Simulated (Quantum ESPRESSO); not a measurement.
# O K-edge XANES of MgO (Periclase, Fm-3m), part 2 of 2

Aim: the near-edge shape at the O K edge of MgO (Periclase, Fm-3m), and what the core hole does to it.

Quantum ESPRESSO 7.5; X-ray absorption near-edge structure, plane-wave PAW PBE, one-electron final states by a Lanczos continued fraction.

So far. Step 8 (Spectrum with FCH, O atom 2): The hole costs E(hole) − E(ground) = 527.84 eV, and the lowest empty level of the hole cell lies at 12.06 eV, which puts the zero at 539.90 eV. One term is added: -8.91 eV, since the hole is spin-paired here and a spin-polarised one costs that much less in the free atom (computed apart). The photon energy is then 530.99 eV. The functional and the charged cell's background leave an error of a few eV in such absolute values.

The database entry behind the starting cell differs from later determinations by our own check (about 0.1 % long), so it need not match the best structure at ambient conditions.

## 17. Reference energy of the supercell

scf.in reads:

```
&control
   calculation='scf', prefix='x', pseudo_dir='../pp', outdir='tmp', tprnfor=.true.
/
&system
   ibrav=0, nat=16, ntyp=2, nbnd=68
   ecutwfc=58, ecutrho=430
   occupations='fixed'
/
&electrons
   conv_thr=1.6e-07, electron_maxstep=120
   mixing_beta=0.5
/
ATOMIC_SPECIES
Mg 1.0 Mg.pbe-spnl-kjpaw.UPF
O 1.0 O.pbe-n-kjpaw.UPF
CELL_PARAMETERS angstrom
  0.00000000 4.21700000 4.21700000
  4.21700000 0.00000000 4.21700000
  4.21700000 4.21700000 0.00000000
ATOMIC_POSITIONS crystal
Mg   0.00000000 0.00000000 0.00000000
Mg   0.00000000 0.00000000 0.50000000
Mg   0.00000000 0.50000000 0.00000000
Mg   0.50000000 0.00000000 0.00000000
Mg   0.00000000 0.50000000 0.50000000
Mg   0.50000000 0.00000000 0.50000000
Mg   0.50000000 0.50000000 0.00000000
Mg   0.50000000 0.50000000 0.50000000
O    0.25000000 0.25000000 0.25000000
O    0.25000000 0.25000000 0.75000000
O    0.25000000 0.75000000 0.25000000
O    0.75000000 0.25000000 0.25000000
O    0.25000000 0.75000000 0.75000000
O    0.75000000 0.25000000 0.75000000
O    0.75000000 0.75000000 0.25000000
O    0.75000000 0.75000000 0.75000000
K_POINTS automatic
1 1 1 0 0 0
```

On the command line:

```bash
OMP_NUM_THREADS=1 mpirun --oversubscribe --bind-to none -np 8 pw.x -in scf.in > scf.out
```

It took 20 s on 8 MPI ranks of AMD EPYC 7571, shared host; peak memory 0.08 GiB.

The run finished; it serves as a test, and its numbers are not taken as the result.

## 18. Supercell with FCH, O atom 2

This attempt departs from the first core-hole run: k mesh of the field to 1×1×1.

scf.in, as its differences from that of step 17:

```diff
@@ -4,5 +4,6 @@
 &system
-   ibrav=0, nat=16, ntyp=2, nbnd=68
+   ibrav=0, nat=16, ntyp=3, nbnd=68
    ecutwfc=58, ecutrho=430
    occupations='fixed'
+   tot_charge=1
 /
@@ -14,2 +15,3 @@
 Mg 1.0 Mg.pbe-spnl-kjpaw.UPF
+Oh 1.0 O.pbe-n-kjpaw-1sch.UPF
 O 1.0 O.pbe-n-kjpaw.UPF
@@ -28,3 +30,3 @@
 Mg   0.50000000 0.50000000 0.50000000
-O    0.25000000 0.25000000 0.25000000
+Oh   0.25000000 0.25000000 0.25000000
 O    0.25000000 0.25000000 0.75000000
```

Elapsed: 23 s, on 8 MPI ranks; peak memory 0.08 GiB.

The run finished. A setting was moved off its sound value on purpose, so it serves as a test and not as the result.

The fault put into the input: the field is made at the zone centre alone.

## 19. Spectrum with FCH, O atom 2

xspectra.in reads:

```
&input_xspectra
   calculation='xanes_dipole', edge='K'
   prefix='x', outdir='tmp', xiabs=2, xe0=10.3893
   xonly_plot=.false., x_save_file='xanes.sav'
   xniter=3000, xcheck_conv=20, xerror=0.005
   xcoordcrys=.false., xepsilon(1)=1, xepsilon(2)=0, xepsilon(3)=0
/
&plot
   xnepoint=413, xemin=-10, xemax=45, terminator=.true., cut_occ_states=.true.
   xgamma=0.4
/
&pseudos
   filecore='../O.wfc'
/
&cut_occ
   cut_desmooth=0.1, cut_stepl=0.05, cut_stepu=0.05, cut_ierror=1e-5
/
3 3 3 0 0 0
```

On the command line:

```bash
OMP_NUM_THREADS=1 mpirun --oversubscribe --bind-to none -np 8 xspectra.x -nk 8 -in xspectra.in > xspectra.out
```

It took 89 s on 8 MPI ranks; peak memory 0.16 GiB; 12 min of CPU time.

The run finished. A setting was moved off its sound value on purpose, so it serves as a test and not as the result.

The fault put into the input: the field is made at the zone centre alone.

This run also has another mesh (3×3×3 against 5×5×5), so the 11 % r.m.s. difference can't be laid on the changed setting alone. The highest intensity below 16 eV goes from 6.9 eV (3.32) to 7.2 eV (3.17).

| E (eV) | first run | this run |
| --- | --- | --- |
| -2.0 | 0.04 | 0.04 |
| -0.5 | 0.07 | 0.07 |
| 1.0 | 0.22 | 0.24 |
| 2.5 | 0.73 | 0.62 |
| 4.0 | 2.06 | 1.96 |
| 5.5 | 2.38 | 2.47 |
| 7.0 | 3.31 | 2.96 |
| 8.5 | 0.63 | 0.65 |
| 10.0 | 0.39 | 0.38 |
| 11.5 | 0.46 | 0.46 |
| 13.0 | 1.06 | 0.78 |
| 14.5 | 0.84 | 0.67 |
| 16.0 | 0.48 | 0.47 |
| 17.5 | 0.53 | 0.51 |
| 19.0 | 0.41 | 0.51 |
| 20.5 | 0.60 | 0.44 |
| 22.0 | 1.04 | 0.98 |
| 23.5 | 1.36 | 1.31 |
| 25.0 | 1.13 | 1.14 |
| 26.5 | 0.37 | 0.30 |
| 28.0 | 0.34 | 0.43 |
| 29.5 | 0.37 | 0.40 |
| 31.0 | 0.46 | 0.41 |

## 20. What the core hole does

Both curves are counted from their own zero, so only the shift of weight within the empty states shows.

| E (eV) | no hole | FCH |
| --- | --- | --- |
| -2.0 | 0.03 | 0.04 |
| -1.0 | 0.04 | 0.06 |
| 0.0 | 0.07 | 0.10 |
| 1.0 | 0.14 | 0.22 |
| 2.0 | 0.33 | 0.46 |
| 3.0 | 0.62 | 1.15 |
| 4.0 | 0.92 | 2.06 |
| 5.0 | 1.31 | 2.46 |
| 6.0 | 1.51 | 2.12 |
| 7.0 | 3.19 | 3.31 |
| 8.0 | 2.93 | 1.00 |
| 9.0 | 1.07 | 0.50 |
| 10.0 | 0.53 | 0.39 |
| 11.0 | 0.49 | 0.35 |
| 12.0 | 1.00 | 0.78 |
| 13.0 | 1.30 | 1.06 |
| 14.0 | 1.24 | 1.20 |
| 15.0 | 0.81 | 0.64 |
| 16.0 | 0.59 | 0.48 |
| 17.0 | 0.61 | 0.49 |
| 18.0 | 0.62 | 0.54 |
| 19.0 | 0.42 | 0.41 |
| 20.0 | 0.28 | 0.40 |
| 21.0 | 0.39 | 0.57 |
| 22.0 | 0.61 | 1.04 |
| 23.0 | 1.29 | 1.49 |
| 24.0 | 1.81 | 1.56 |
| 25.0 | 1.52 | 1.13 |
| 26.0 | 0.54 | 0.45 |
| 27.0 | 0.54 | 0.33 |
| 28.0 | 0.51 | 0.34 |
| 29.0 | 0.43 | 0.38 |
| 30.0 | 0.50 | 0.36 |
| 31.0 | 0.36 | 0.46 |
| 32.0 | 0.66 | 0.58 |

With each curve scaled to its own mean, the area from −2 to 6 eV with the hole is 7.7 against 4.2, and the centre of weight from −1 to 20 eV moves by -1.1 eV: the hole pulls the absorber's empty states down.

## 21. Results

```json
{
  "absorber and edge": "O K, atom 2 of the ground-state input (counted from 1)",
  "surroundings": "6 Mg at 2.11 Å (octahedral, site symmetry m-3m)",
  "highest intensity below 16 eV": "6.9 eV above the zero, height 3.32",
  "photon energy of the zero, with the added terms": "531.0 eV (raw 539.9 eV; uncertain by a few eV)"
}
```

**Reading.** The O K edge of atom 2, with 6 Mg at 2.11 Å (octahedral, site symmetry m-3m), has its highest intensity of the first 16 eV at 6.9 eV above the zero, near 538 eV in photon energy (uncertain by a few eV), 3.3 times the mean level of the first 20 eV (Lorentzian half width 0.4 eV). With each curve scaled to its own mean, the area from −2 to 6 eV with the hole is 7.7 against 4.2, and the centre of weight from −1 to 20 eV moves by -1.1 eV: the hole pulls the absorber's empty states down. The neutral-cell energy lies +1.4 eV from the charged-cell zero, a gap made of the charged-cell error and of where the added electron settles. A cell with holes 3.0 Å apart changes the curve by 32 % r.m.s. (32 % after the best shift). The holes are only 6.0 Å apart, so the shape is probably not converged with cell size; no larger cell was run here. Lifetime broadening is put in by hand, and intensities beyond about 20 eV depend on it and on the partial waves. The structure is a published determination, not relaxed.

[Logs are printed without paths, hosts, clocks, repeated set-up lines and the standing remarks that a program may print on its own settings, such as how far it seeks lower states.]

[Hosts, paths, dates, database ids (printed as entryN), source tags and the programs' standing remarks are cut or masked in the printed files.]

[Lists of maxima count a maximum above −3 eV only where it reaches 4 % of the highest in the window and stands out from its surroundings by 2 % of it (1.5 % where it reaches 55 %); shoulders and weaker maxima are passed over, and of the rest the first, up to two pre-edge ones and the few strongest are named.]
